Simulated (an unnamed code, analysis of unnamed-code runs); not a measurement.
## V_Mg in MgB2C2 (Pnnm), charge 0

One charge state (0) of a vacancy in MgB2C2 (Pnnm), run in a cell of 60 host atoms with 1 Mg taken out.

Method: plane-wave PAW DFT, PBEsol; relaxation and single points of a defect supercell, in the unnamed code.

## Step 1: The structure

The cell holds 59 atoms: 11 Mg, 24 B and 24 C. Its edges and angles: a = 8.528 Å, b = 8.528 Å, c = 8.298 Å, α = 90.0°, β = 90.0°, γ = 65.6°. It derives from MgB2C2 (space group Pnnm). Nearest the centre at fractional (0.500, 0.500, 0.667): C35 at 2.33 Å, C34 at 2.33 Å, C54 at 2.33 Å, C53 at 2.33 Å, C56 at 2.39 Å, C59 at 2.39 Å, B51 at 2.42 Å, B48 at 2.42 Å.

Known beforehand: the electronic dielectric constant, (10.49, 6.47, 9.36), and the static one, (15.97, 10.30, 13.23), from a response run on this crystal (DFPT, PBEsol) at that run's own cell.

The cell's shortest repeat is 8.3 Å.

Spin is on, and the cell's moment is fixed at 2 μB.

## Step 2: Geometry, PBEsol

Each atom starts 0.05 Å or so off its site in a random direction: a symmetric start keeps its symmetry, and would miss off-centre moves and Jahn–Teller distortions. Forces are taken at the zone centre alone. The moment is locked at 2 μB to get this spin state; other moments, where tried, are runs of their own.

Contents of q0_M2.relax_smeared/input.yaml:

```yaml
crystal:
  lattice:
    - [4.61713647, 7.17054466, 0.0]
    - [-4.61713647, 7.17054466, 0.0]
    - [0.0, 0.0, 8.29776874]
  atoms:
    - { symbol: Mg, position: [0.0, 0.5, 0.16666667] }
    - { symbol: Mg, position: [0.5, 0.0, 0.16666667] }
    - { symbol: Mg, position: [0.0, 0.0, 0.0] }
    - { symbol: Mg, position: [0.5, 0.5, 0.0] }
    - { symbol: B, position: [0.30686821, 0.42273103, 0.16666667] }
    - { symbol: B, position: [0.80686821, 0.92273103, 0.16666667] }
    - { symbol: B, position: [0.19313179, 0.07726897, 0.16666667] }
    - { symbol: B, position: [0.69313179, 0.57726897, 0.16666667] }
    - { symbol: B, position: [0.42273103, 0.80686821, 0.0] }
    - { symbol: B, position: [0.92273103, 0.30686821, 0.0] }
    - { symbol: B, position: [0.07726897, 0.69313179, 0.0] }
    - { symbol: B, position: [0.57726897, 0.19313179, 0.0] }
    - { symbol: C, position: [0.002565, 0.21825059, 0.16666667] }
    - { symbol: C, position: [0.502565, 0.71825059, 0.16666667] }
    - { symbol: C, position: [0.497435, 0.28174941, 0.16666667] }
    - { symbol: C, position: [0.997435, 0.78174941, 0.16666667] }
    - { symbol: C, position: [0.21825059, 0.502565, 0.0] }
    - { symbol: C, position: [0.71825059, 0.002565, 0.0] }
    - { symbol: C, position: [0.28174941, 0.997435, 0.0] }
    - { symbol: C, position: [0.78174941, 0.497435, 0.0] }
    - { symbol: Mg, position: [0.0, 0.5, 0.5] }
    - { symbol: Mg, position: [0.5, 0.0, 0.5] }
    - { symbol: Mg, position: [0.0, 0.0, 0.33333333] }
    - { symbol: Mg, position: [0.5, 0.5, 0.33333333] }
    - { symbol: B, position: [0.30686821, 0.42273103, 0.5] }
    - { symbol: B, position: [0.80686821, 0.92273103, 0.5] }
    - { symbol: B, position: [0.19313179, 0.07726897, 0.5] }
    - { symbol: B, position: [0.69313179, 0.57726897, 0.5] }
    - { symbol: B, position: [0.42273103, 0.80686821, 0.33333333] }
    - { symbol: B, position: [0.92273103, 0.30686821, 0.33333333] }
    - { symbol: B, position: [0.07726897, 0.69313179, 0.33333333] }
    - { symbol: B, position: [0.57726897, 0.19313179, 0.33333333] }
    - { symbol: C, position: [0.002565, 0.21825059, 0.5] }
    - { symbol: C, position: [0.502565, 0.71825059, 0.5] }
    - { symbol: C, position: [0.497435, 0.28174941, 0.5] }
    - { symbol: C, position: [0.997435, 0.78174941, 0.5] }
    - { symbol: C, position: [0.21825059, 0.502565, 0.33333333] }
    - { symbol: C, position: [0.71825059, 0.002565, 0.33333333] }
    - { symbol: C, position: [0.28174941, 0.997435, 0.33333333] }
    - { symbol: C, position: [0.78174941, 0.497435, 0.33333333] }
    - { symbol: Mg, position: [0.0, 0.5, 0.83333333] }
    - { symbol: Mg, position: [0.5, 0.0, 0.83333333] }
    - { symbol: Mg, position: [0.0, 0.0, 0.66666667] }
    - { symbol: B, position: [0.30686821, 0.42273103, 0.83333333] }
    - { symbol: B, position: [0.80686821, 0.92273103, 0.83333333] }
    - { symbol: B, position: [0.19313179, 0.07726897, 0.83333333] }
    - { symbol: B, position: [0.69313179, 0.57726897, 0.83333333] }
    - { symbol: B, position: [0.42273103, 0.80686821, 0.66666667] }
    - { symbol: B, position: [0.92273103, 0.30686821, 0.66666667] }
    - { symbol: B, position: [0.07726897, 0.69313179, 0.66666667] }
    - { symbol: B, position: [0.57726897, 0.19313179, 0.66666667] }
    - { symbol: C, position: [0.002565, 0.21825059, 0.83333333] }
    - { symbol: C, position: [0.502565, 0.71825059, 0.83333333] }
    - { symbol: C, position: [0.497435, 0.28174941, 0.83333333] }
    - { symbol: C, position: [0.997435, 0.78174941, 0.83333333] }
    - { symbol: C, position: [0.21825059, 0.502565, 0.66666667] }
    - { symbol: C, position: [0.71825059, 0.002565, 0.66666667] }
    - { symbol: C, position: [0.28174941, 0.997435, 0.66666667] }
    - { symbol: C, position: [0.78174941, 0.497435, 0.66666667] }
  host:
    repeats: [1, 1, 3]
    atoms:
      - { symbol: Mg, position: [0.0, 0.5, 0.5] }
      - { symbol: Mg, position: [0.5, 0.0, 0.5] }
      # ... 18 more atoms of the perfect host
basis:
  ecutwfc: 420
  xc_grid: 2
hamiltonian:
  xc: pbesol
  pseudopotentials: { kind: paw, paw: { folder: soft_1 }, xc_functional: pbe }
kpoints:
  mp_grid: { grid: [1, 1, 1] }
magnetization:
  spin_polarized: true
  initial_magnetization: 2
  spin_locking: { lock_magnetization: hard }
scf:
  occupations: { method: fermi_dirac, width: 0.01 }
  max_iter: 100
output:
  forces: true
  charged_corrections:
    epsilon: [10.49, 6.47, 9.36]
    static_epsilon: [15.97, 10.3, 13.23]
    defect_position: [0.5, 0.5, 0.666667]
relax:
  f_tol: 0.01
  max_steps: 80
  random_displacement: { amplitude: 0.05, seed: 5793 }
checkpoint:
  write: "../q0_M2.relax_smeared.run"
  compress: false
  write_wavefunctions: true
  write_every: 100000
```

Run with:

```sh
$ dft run input.yaml --threads 4 --pin off --max-ram 7536MiB --backend cpu --events-out ev --progress --plain --runs-dir out
```

Numbers of over 12 decimals in the logs are rounded to 6 here.

The log of the run:

```text
[... repeated set-up lines and file paths are left out, and long positions are rounded to six places ...]
Engine: dft, aarch64-unknown-linux-gnu
Pseudopotentials: kind: paw
Pseudopotential: Mg, paw, valence charge 10, recommended cutoff 420 eV (normal), soft_1/Mg.paw
Pseudopotential: B, paw, valence charge 3, recommended cutoff 420 eV (normal), soft_1/B.paw
Pseudopotential: C, paw, valence charge 4, recommended cutoff 420 eV (normal), soft_1/C.paw
Functional definition: PBEsol
  exchange = pbesol_x
  correlation = pbesol_c
Crystal: 59 atoms, lattice volume = 549.435 Å³
Basis set: ecut = 420 eV, 10723 PW (Γ), exchange–correlation on 120×120×120 points (8 copies of the dense FFT grid, shifted against one another)
Bands: 199, of which v1, the nominal top of the filled ones, is band 139 counted from 1 (138 counted from 0)
Symmetry: 1 space group operations
k-points: 1
Non-local potential: Mg, projectors of the file, l = 0: 3, l = 1: 2, l = 2: 1
Non-local potential: B, projectors of the file, l = 0: 2, l = 1: 2, l = 2: 1
Non-local potential: C, projectors of the file, l = 0: 2, l = 1: 2, l = 2: 1
PAW form: soft (Blöchl's): semilocal exchange-correlation on the pseudo side does not see the compensation charge
PAW frozen core: Mg, regenerated for the run's functional, and the local potential with it (the file was generated under x = pbe(κ = 0.804, μ = 0.219515), c = pbe(β = 0.066725))
PAW frozen core: B, regenerated for the run's functional, and the local potential with it (the file was generated under x = pbe(κ = 0.804, μ = 0.219515), c = pbe(β = 0.066725))
PAW frozen core: C, regenerated for the run's functional, and the local potential with it (the file was generated under x = pbe(κ = 0.804, μ = 0.219515), c = pbe(β = 0.066725))
PAW one-centre angular grid: Mg, 110 points (default); XC on 64 Gauss nodes
PAW one-centre angular grid: B, 110 points (default); XC on 64 Gauss nodes
PAW one-centre angular grid: C, 110 points (default); XC on 64 Gauss nodes
Initial density: superposition of atomic densities (chi_scale 0.1, normalization cell, long waves kept (reshape's long-wave potential 0.20 eV rms))
Starting moments: Σ|m| = 2 μB on 59 of 59 sites
Initial wavefunctions: pseudopotential atomic-orbital guess
Functional: x = pbesol(κ = 0.804, μ = 0.123457), c = pbesol(β = 0.046)
SCF iter   1: F=—  HF=-30647.913915 eV  |F-HF|=—  |Δ(HF+E_count)|=         —  Δρ=5.48e-2 (↑5.40e-2 ↓5.48e-2)  dr2=7.85e1  dr2_m=1.29e-1  M=2.000 μB ∫|m|=2.004 μB  β_m=0.30  ethr=3.10e-3  ⟨swp⟩=7.0  Hψ=1898  notcnv=0  defer=8
preconditioner: auto → Resta (q_TF=auto, 2.435 Å⁻¹)  ε∞=3.9  [insulator: Δε(μ)=0.064 eV  Ē_g=12.921 eV  σ=0.010 eV  W_gap=0.92  n_scr=148 (ndim 8)  ℏωp=21.8 eV  f_vac=0.000  D(μ)=7.37/eV (n_scr^D=32)  ε∞_Penn≈3.9]
spin=Collinear: Resta preconditioning applied to the charge; magnetization (m = ρ↑ − ρ↓) channel mixes plain (no charge-response kernel on spin).
SCF iter   2: F=—  HF=-30632.518897 eV  |F-HF|=—  |Δ(HF+E_count)|=    1.54e1  Δρ=3.55e-2 (↑3.51e-2 ↓3.55e-2)  dr2=3.28e1  dr2_m=6.02e-2  M=2.000 μB ∫|m|=2.016 μB  β_m=0.55  ethr=3.10e-3  ⟨swp⟩=2.0  Hψ=644  notcnv=0  defer=108
SCF iter   3: F=—  HF=-30622.039064 eV  |F-HF|=—  |Δ(HF+E_count)|=    1.05e1  Δρ=1.20e-2 (↑8.59e-3 ↓1.20e-2)  dr2=4.04e0  dr2_m=7.78e-2  M=2.000 μB ∫|m|=2.108 μB  β_m=0.54  ethr=3.10e-3  ⟨swp⟩=3.0  Hψ=503  notcnv=0  defer=108
SCF iter   4: F=—  HF=-30621.386460 eV  |F-HF|=—  |Δ(HF+E_count)|=   6.53e-1  Δρ=7.35e-3 (↑3.48e-3 ↓7.35e-3)  dr2=1.10e0  dr2_m=5.98e-2  M=2.000 μB ∫|m|=2.155 μB  β_m=0.59  ethr=1.45e-3  ⟨swp⟩=2.5  Hψ=491  notcnv=0  defer=109
SCF iter   5: F=—  HF=-30621.488078 eV  |F-HF|=—  |Δ(HF+E_count)|=   1.02e-1  Δρ=7.45e-3 (↑2.26e-3 ↓7.45e-3)  dr2=1.40e0  dr2_m=5.80e-2  M=2.000 μB ∫|m|=2.184 μB  β_m=0.49  ethr=3.97e-4  ⟨swp⟩=3.0  Hψ=396  notcnv=0  defer=109
SCF iter   6: F=—  HF=-30621.338067 eV  |F-HF|=—  |Δ(HF+E_count)|=   1.50e-1  Δρ=3.76e-3 (↑1.21e-3 ↓3.76e-3)  dr2=2.76e-1  dr2_m=1.77e-2  M=2.000 μB ∫|m|=2.170 μB  β_m=0.75  ethr=3.97e-4  ⟨swp⟩=2.0  Hψ=389  notcnv=0  defer=109
SCF iter   7: F=—  HF=-30621.381290 eV  |F-HF|=—  |Δ(HF+E_count)|=   4.32e-2  Δρ=6.48e-3 (↑4.48e-4 ↓6.48e-3)  dr2=8.72e-1  dr2_m=5.21e-2  M=2.000 μB ∫|m|=2.194 μB  β_m=0.60  ethr=9.92e-5  ⟨swp⟩=2.5  Hψ=464  notcnv=0  defer=109  recentre
SCF iter   8: F=—  HF=-30621.332940 eV  |F-HF|=—  |Δ(HF+E_count)|=   4.83e-2  Δρ=4.95e-4 (↑3.26e-4 ↓4.95e-4)  dr2=4.71e-3  dr2_m=2.38e-4  M=2.000 μB ∫|m|=2.168 μB  β_m=0.67  ethr=9.92e-5  ⟨swp⟩=2.0  Hψ=306  notcnv=0  defer=109
SCF iter   9: F=—  HF=-30621.334126 eV  |F-HF|=—  |Δ(HF+E_count)|=   1.19e-3  Δρ=2.07e-4 (↑1.19e-4 ↓2.07e-4)  dr2=9.17e-4  dr2_m=4.55e-5  M=2.000 μB ∫|m|=2.169 μB  β_m=0.68  ethr=1.69e-6  ⟨swp⟩=2.0  Hψ=552  notcnv=0  defer=109
SCF iter  10: F=—  HF=-30621.334459 eV  |F-HF|=—  |Δ(HF+E_count)|=   3.33e-4  Δρ=9.17e-5 (↑3.46e-5 ↓9.17e-5)  dr2=1.86e-4  dr2_m=8.67e-6  M=2.000 μB ∫|m|=2.169 μB  β_m=0.71  ethr=3.30e-7  ⟨swp⟩=2.0  Hψ=444  notcnv=0  defer=109
SCF iter  11: F=—  HF=-30621.334479 eV  |F-HF|=—  |Δ(HF+E_count)|=   2.02e-5  Δρ=1.44e-5 (↑9.62e-6 ↓1.44e-5)  dr2=4.16e-6  dr2_m=2.02e-7  M=2.000 μB ∫|m|=2.169 μB  β_m=0.75  ethr=6.70e-8  ⟨swp⟩=2.0  Hψ=303  notcnv=0  defer=109
SCF iter  12: F=—  HF=-30621.334481 eV  |F-HF|=—  |Δ(HF+E_count)|=   1.90e-6  Δρ=4.25e-6 (↑3.62e-6 ↓4.25e-6)  dr2=4.45e-7  dr2_m=1.09e-8  M=2.000 μB ∫|m|=2.168 μB  β_m=0.73  ethr=8.99e-10  ⟨swp⟩=4.0  Hψ=984  notcnv=0
SCF iter  13: F=-30621.334481 eV  HF=-30621.334481 eV  |F-HF|=2.69e-9  |Δ(HF+E_count)|=   1.08e-7  Δρ=1.36e-6 (↑1.07e-6 ↓1.36e-6)  dr2=3.93e-8  dr2_m=8.80e-10  M=2.000 μB ∫|m|=2.168 μB  ethr=1.60e-10  ⟨swp⟩=3.0  Hψ=690  notcnv=0
SCF 1 converged in 13 iterations: F = -30621.334481 eV  dr2 = 3.93e-8
  greatest PAW one-centre occupation: 1.000 electrons in one spin orbital (limit 2), on the Mg atom at site 41 (counted from 0), in its partial waves of l = 0
relax step   1: F+E_penalty+E_count = -30621.33448117 eV  Δ(F+E_penalty+E_count) = +0.000e0 eV  max|allowed force component| = 3.005e0 eV/Å  Δτ_max = 0.0000 Å  (13 SCF iters, dr2 threshold 2.50e-6 eV, accepted)
[... the SCF cycles and remarks between the steps are left out from here to the last step ...]
relax step   2: F+E_penalty+E_count = -30622.95363309 eV  Δ(F+E_penalty+E_count) = -1.619e0 eV  max|allowed force component| = 1.473e0 eV/Å  Δτ_max = 0.0972 Å  (7 SCF iters, dr2 threshold 1.00e-4 eV, accepted)
relax step   3: F+E_penalty+E_count = -30623.47222849 eV  Δ(F+E_penalty+E_count) = -5.186e-1 eV  max|allowed force component| = 1.338e-1 eV/Å  Δτ_max = 0.0784 Å  (8 SCF iters, dr2 threshold 1.00e-4 eV, accepted)
relax step   4: F+E_penalty+E_count = -30623.49114089 eV  Δ(F+E_penalty+E_count) = -1.891e-2 eV  max|allowed force component| = 2.003e-1 eV/Å  Δτ_max = 0.0226 Å  (8 SCF iters, dr2 threshold 1.12e-6 eV, accepted)
relax step   5: F+E_penalty+E_count = -30623.46081212 eV  Δ(F+E_penalty+E_count) = +3.033e-2 eV  max|allowed force component| = 3.324e-1 eV/Å  Δτ_max = 0.0213 Å  (6 SCF iters, dr2 threshold 2.51e-6 eV, rejected (line search))
relax step   6: F+E_penalty+E_count = -30623.50146052 eV  Δ(F+E_penalty+E_count) = -1.032e-2 eV  max|allowed force component| = 1.012e-1 eV/Å  Δτ_max = 0.0105 Å  (8 SCF iters, accepted)
relax step   7: F+E_penalty+E_count = -30623.13345525 eV  Δ(F+E_penalty+E_count) = +3.680e-1 eV  max|allowed force component| = 1.084e0 eV/Å  Δτ_max = 0.0365 Å  (7 SCF iters, dr2 threshold 2.62e-6 eV, rejected (line search))
relax step   8: F+E_penalty+E_count = -30623.50437489 eV  Δ(F+E_penalty+E_count) = -2.914e-3 eV  max|allowed force component| = 2.680e-2 eV/Å  Δτ_max = 0.0059 Å  (8 SCF iters, accepted)
relax step   9: F+E_penalty+E_count = -30623.50460749 eV  Δ(F+E_penalty+E_count) = -2.326e-4 eV  max|allowed force component| = 1.023e-2 eV/Å  Δτ_max = 0.0018 Å  (6 SCF iters, accepted)
SCF iter   1: F=—  HF=-30623.504489 eV  |F-HF|=—  |Δ(HF+E_count)|=         —  Δρ=5.38e-5 (↑5.38e-5 ↓5.35e-5)  dr2=5.72e-5  dr2_m=2.29e-7  M=2.000 μB ∫|m|=2.173 μB  β_m=0.30  ethr=2.58e-7  ⟨swp⟩=4.0  Hψ=848  notcnv=0  defer=109
SCF iter   2: F=—  HF=-30623.504665 eV  |F-HF|=—  |Δ(HF+E_count)|=   1.76e-4  Δρ=3.69e-5 (↑3.69e-5 ↓3.61e-5)  dr2=2.11e-5  dr2_m=9.44e-8  M=2.000 μB ∫|m|=2.173 μB  β_m=0.55  ethr=2.06e-8  ⟨swp⟩=1.0  Hψ=458  notcnv=0  defer=109
SCF iter   3: F=—  HF=-30623.504660 eV  |F-HF|=—  |Δ(HF+E_count)|=   5.26e-6  Δρ=7.88e-6 (↑7.88e-6 ↓7.73e-6)  dr2=7.48e-7  dr2_m=5.30e-9  M=2.000 μB ∫|m|=2.173 μB  β_m=0.61  ethr=7.59e-9  ⟨swp⟩=2.0  Hψ=431  notcnv=0  defer=109
SCF iter   4: F=-30623.504660 eV  HF=-30623.504660 eV  |F-HF|=5.68e-9  |Δ(HF+E_count)|=   9.55e-8  Δρ=1.58e-6 (↑1.55e-6 ↓1.58e-6)  dr2=4.49e-8  dr2_m=2.92e-10  M=2.000 μB ∫|m|=2.173 μB  ethr=3.60e-11  ⟨swp⟩=4.0  Hψ=1139  notcnv=0
SCF 10 converged in 4 iterations: F = -30623.504660 eV  dr2 = 4.49e-8
relax step  10: F+E_penalty+E_count = -30623.50465956 eV  Δ(F+E_penalty+E_count) = -5.208e-5 eV  max|allowed force component| = 4.515e-3 eV/Å  Δτ_max = 0.0011 Å  (4 SCF iters, accepted)
NSCF: frozen V_eff on 1 k-points
the band table was solved once a step of the walk had ended and its energy, with any forces and stress, was formed, with the checks that follow a solve (1845 applications of the Hamiltonian). They found nothing against the state; [...]
SCF converged after 4 iterations
Magnetization: 2.0000 μB (140.0000 up, 138.0000 down)
Absolute magnetization: 2.1748 μB (∫|ρ↑−ρ↓|, with the PAW one-centre terms)
Spin contamination: 0.0017 ħ² per cell (⟨S²⟩ above its minimum at these occupations)
Per-site moments (μB) at R_I (Å): [(-0.000557296, 0.957739), (-0.000315397, 0.954845), (-0.000190039, 0.951147), [... 56 left out ...]
Free energy (F): -30623.504660 eV
Harris-Foulkes:  -30623.504660 eV  (|F-HF|=5.68e-9)
Internal energy: -30623.504657 eV  (E = F + TS)
E sigma→0 (E₀):  -30623.504658 eV
Entropy (-TS):   -0.000003 eV (-0.000 meV/atom)
Fermi energy:    7.564540 (↑ 8.486424, ↓ 7.295727) eV
--- Per-component energies (eV) ---
  E_band       = -3439.262932
  E_kinetic    = 4071.121035
  E_local      = -22523.863982  (includes V_loc(G=0)·N_el)
  E_nonlocal   = 2904.797293
  E_hartree    = 7753.781400
  E_xc         = -2204.667900
  E_vxc        = -2701.592768  (∫ρ·V_xc dr)
  E_paw        = -7285.879158  (= ΣΔE_a)
  E_vpaw       = -697.285254  (= ΣTr[D̂ρ^β])
  E_aug_tail   = -0.000897  (compensation charges beyond the density's cutoff)
  E_ewald      = -13340.299408
  E_core_change = 1.506959  (= ΣΔE_core)
  E_smearing   = -0.000003  (= −TS)
  E_closure    = -0.000000  (closes the sum)
  Σ components = -30623.504660   (vs F -30623.504660, Δ=0.00e0)
--- Forces (eV/Å), atoms counted from 1 ---
  atom   1  Mg     0.00094297     0.00060799    -0.00001349
  atom   2  Mg    -0.00022597    -0.00079439    -0.00034776
  [... 22 atoms left out ...]
  atom  25  B      0.00179939     0.00092225     0.00189345
  [... 2 atoms left out ...]
  atom  28  B     -0.00002754    -0.00020585     0.00151002
  [... 5 atoms left out ...]
  atom  34  C      0.00003734    -0.00025507     0.00164288
  atom  35  C     -0.00070700     0.00028704     0.00029853
  [... 12 atoms left out ...]
  atom  48  B      0.00336507    -0.00015368    -0.00003900
  [... 2 atoms left out ...]
  atom  51  B      0.00255833    -0.00096897     0.00056762
  [... 1 atom left out ...]
  atom  53  C     -0.00067077     0.00029565    -0.00158037
  atom  54  C     -0.00047053     0.00071242    -0.00079148
  [... 1 atom left out ...]
  atom  56  C     -0.00022150    -0.00012114    -0.00088981
  [... 2 atoms left out ...]
  atom  59  C     -0.00244638     0.00070914    -0.00050538
  max |Σ_I F_I| component: 6.59e-5 eV/Å
--- Band table (eV) ---
  k-point 0 ↑: bands = ["-67.2510", "-67.2432", "-67.2392", "-67.2144", [... 191 left out ...] "16.5319", "16.5667", "16.6090", "16.6273"]
  k-point 0 ↓: bands = ["-67.2515", "-67.2435", "-67.2395", "-67.2146", [... 191 left out ...] "16.5657", "16.6113", "16.6356", "16.6655"]
--- Relaxed structure (10 steps of the walk, 8 accepted, 0 SCFs on fresh bases) ---
  F+E_penalty+E_count = -30623.50465956 eV   max|allowed force component| = 4.515e-3 eV/Å
  atoms:
    - { symbol: Mg, position: [0.001631, 0.501411, 0.167718] }
    - { symbol: Mg, position: [0.500625, 0.002550, 0.167723] }
    [... 22 atoms left out ...]
    - { symbol: B, position: [0.302119, 0.429107, 0.504049] }
    [... 2 atoms left out ...]
    - { symbol: B, position: [0.695798, 0.573411, 0.504344] }
    [... 5 atoms left out ...]
    - { symbol: C, position: [0.512175, 0.717750, 0.500795] }
    - { symbol: C, position: [0.489914, 0.280596, 0.500880] }
    [... 12 atoms left out ...]
    - { symbol: B, position: [0.429324, 0.798829, 0.667708] }
    [... 2 atoms left out ...]
    - { symbol: B, position: [0.568308, 0.205549, 0.667722] }
    [... 1 atom left out ...]
    - { symbol: C, position: [0.512159, 0.717732, 0.834623] }
    - { symbol: C, position: [0.489902, 0.280582, 0.834567] }
    [... 1 atom left out ...]
    - { symbol: C, position: [0.213236, 0.503860, 0.667727] }
    [... 2 atoms left out ...]
    - { symbol: C, position: [0.790702, 0.495045, 0.667711] }
```

Run time: 65 s. Hardware: 4 threads of Arm Neoverse V1, shared host; peak memory 0.96 GiB.

Relaxation path:

| step | energy less that of the first step (eV) | largest force component (eV/Å) |
| --- | --- | --- |
| 1 | 0.0000 | 3.0051 |
| 2 | -1.6192 | 1.4729 |
| 3 | -2.1377 | 0.1338 |
| 4 | -2.1567 | 0.2003 |
| 5 | -2.1263 | 0.3324 |
| 6 | -2.1670 | 0.1012 |
| 7 | -1.7990 | 1.0839 |
| 8 | -2.1699 | 0.0268 |
| 9 | -2.1701 | 0.0102 |
| 10 | -2.1702 | 0.0045 |

Relaxation steps 5, 7 were tried and not accepted.

The atoms that moved most (Å, from the sites as typed, ahead of the random displacement, the mean shift of all atoms taken out):

| atom | dx | dy | dz | length |
| --- | --- | --- | --- | --- |
| Mg24 | -0.002 | -0.014 | 0.151 | 0.152 |
| Mg4 | -0.001 | -0.014 | -0.151 | 0.151 |
| B51 | -0.097 | 0.018 | 0.000 | 0.099 |
| C34 | 0.048 | 0.058 | -0.002 | 0.076 |
| C53 | 0.048 | 0.058 | 0.002 | 0.075 |
| C54 | -0.028 | -0.069 | 0.002 | 0.075 |
| C35 | -0.028 | -0.069 | -0.001 | 0.075 |
| B32 | -0.068 | -0.028 | 0.006 | 0.074 |

The largest force component ends at 0.0045 eV/Å, within the tolerance of 0.01 eV/Å. The energy fell by 2.17 eV, counted from the randomly displaced start.

Neighbours of the ideal centre at the end:

| atom | distance (Å) |
| --- | --- |
| B51 | 2.331 |
| C34 | 2.348 |
| C35 | 2.353 |
| C53 | 2.358 |
| C54 | 2.363 |
| B48 | 2.364 |
| B28 | 2.421 |
| B25 | 2.425 |
| B47 | 2.430 |
| C56 | 2.432 |
| B44 | 2.435 |
| C59 | 2.462 |

[end of part 1 of 2]

[Logs are printed without paths, hosts, clocks, repeated set-up lines and the standing remarks that a program may print on its own settings, such as how far it seeks lower states.]

[Hosts, paths, dates, database ids (printed as entryN), source tags and the programs' standing remarks are cut or masked in the printed files.]

[A defect's name tells the site on which it was built; relaxed atoms can leave that site.]

[For some hosts the program warned that the k-mesh of the response run may be too coarse for force constants and the static dielectric constant; such warnings are not shown here.]
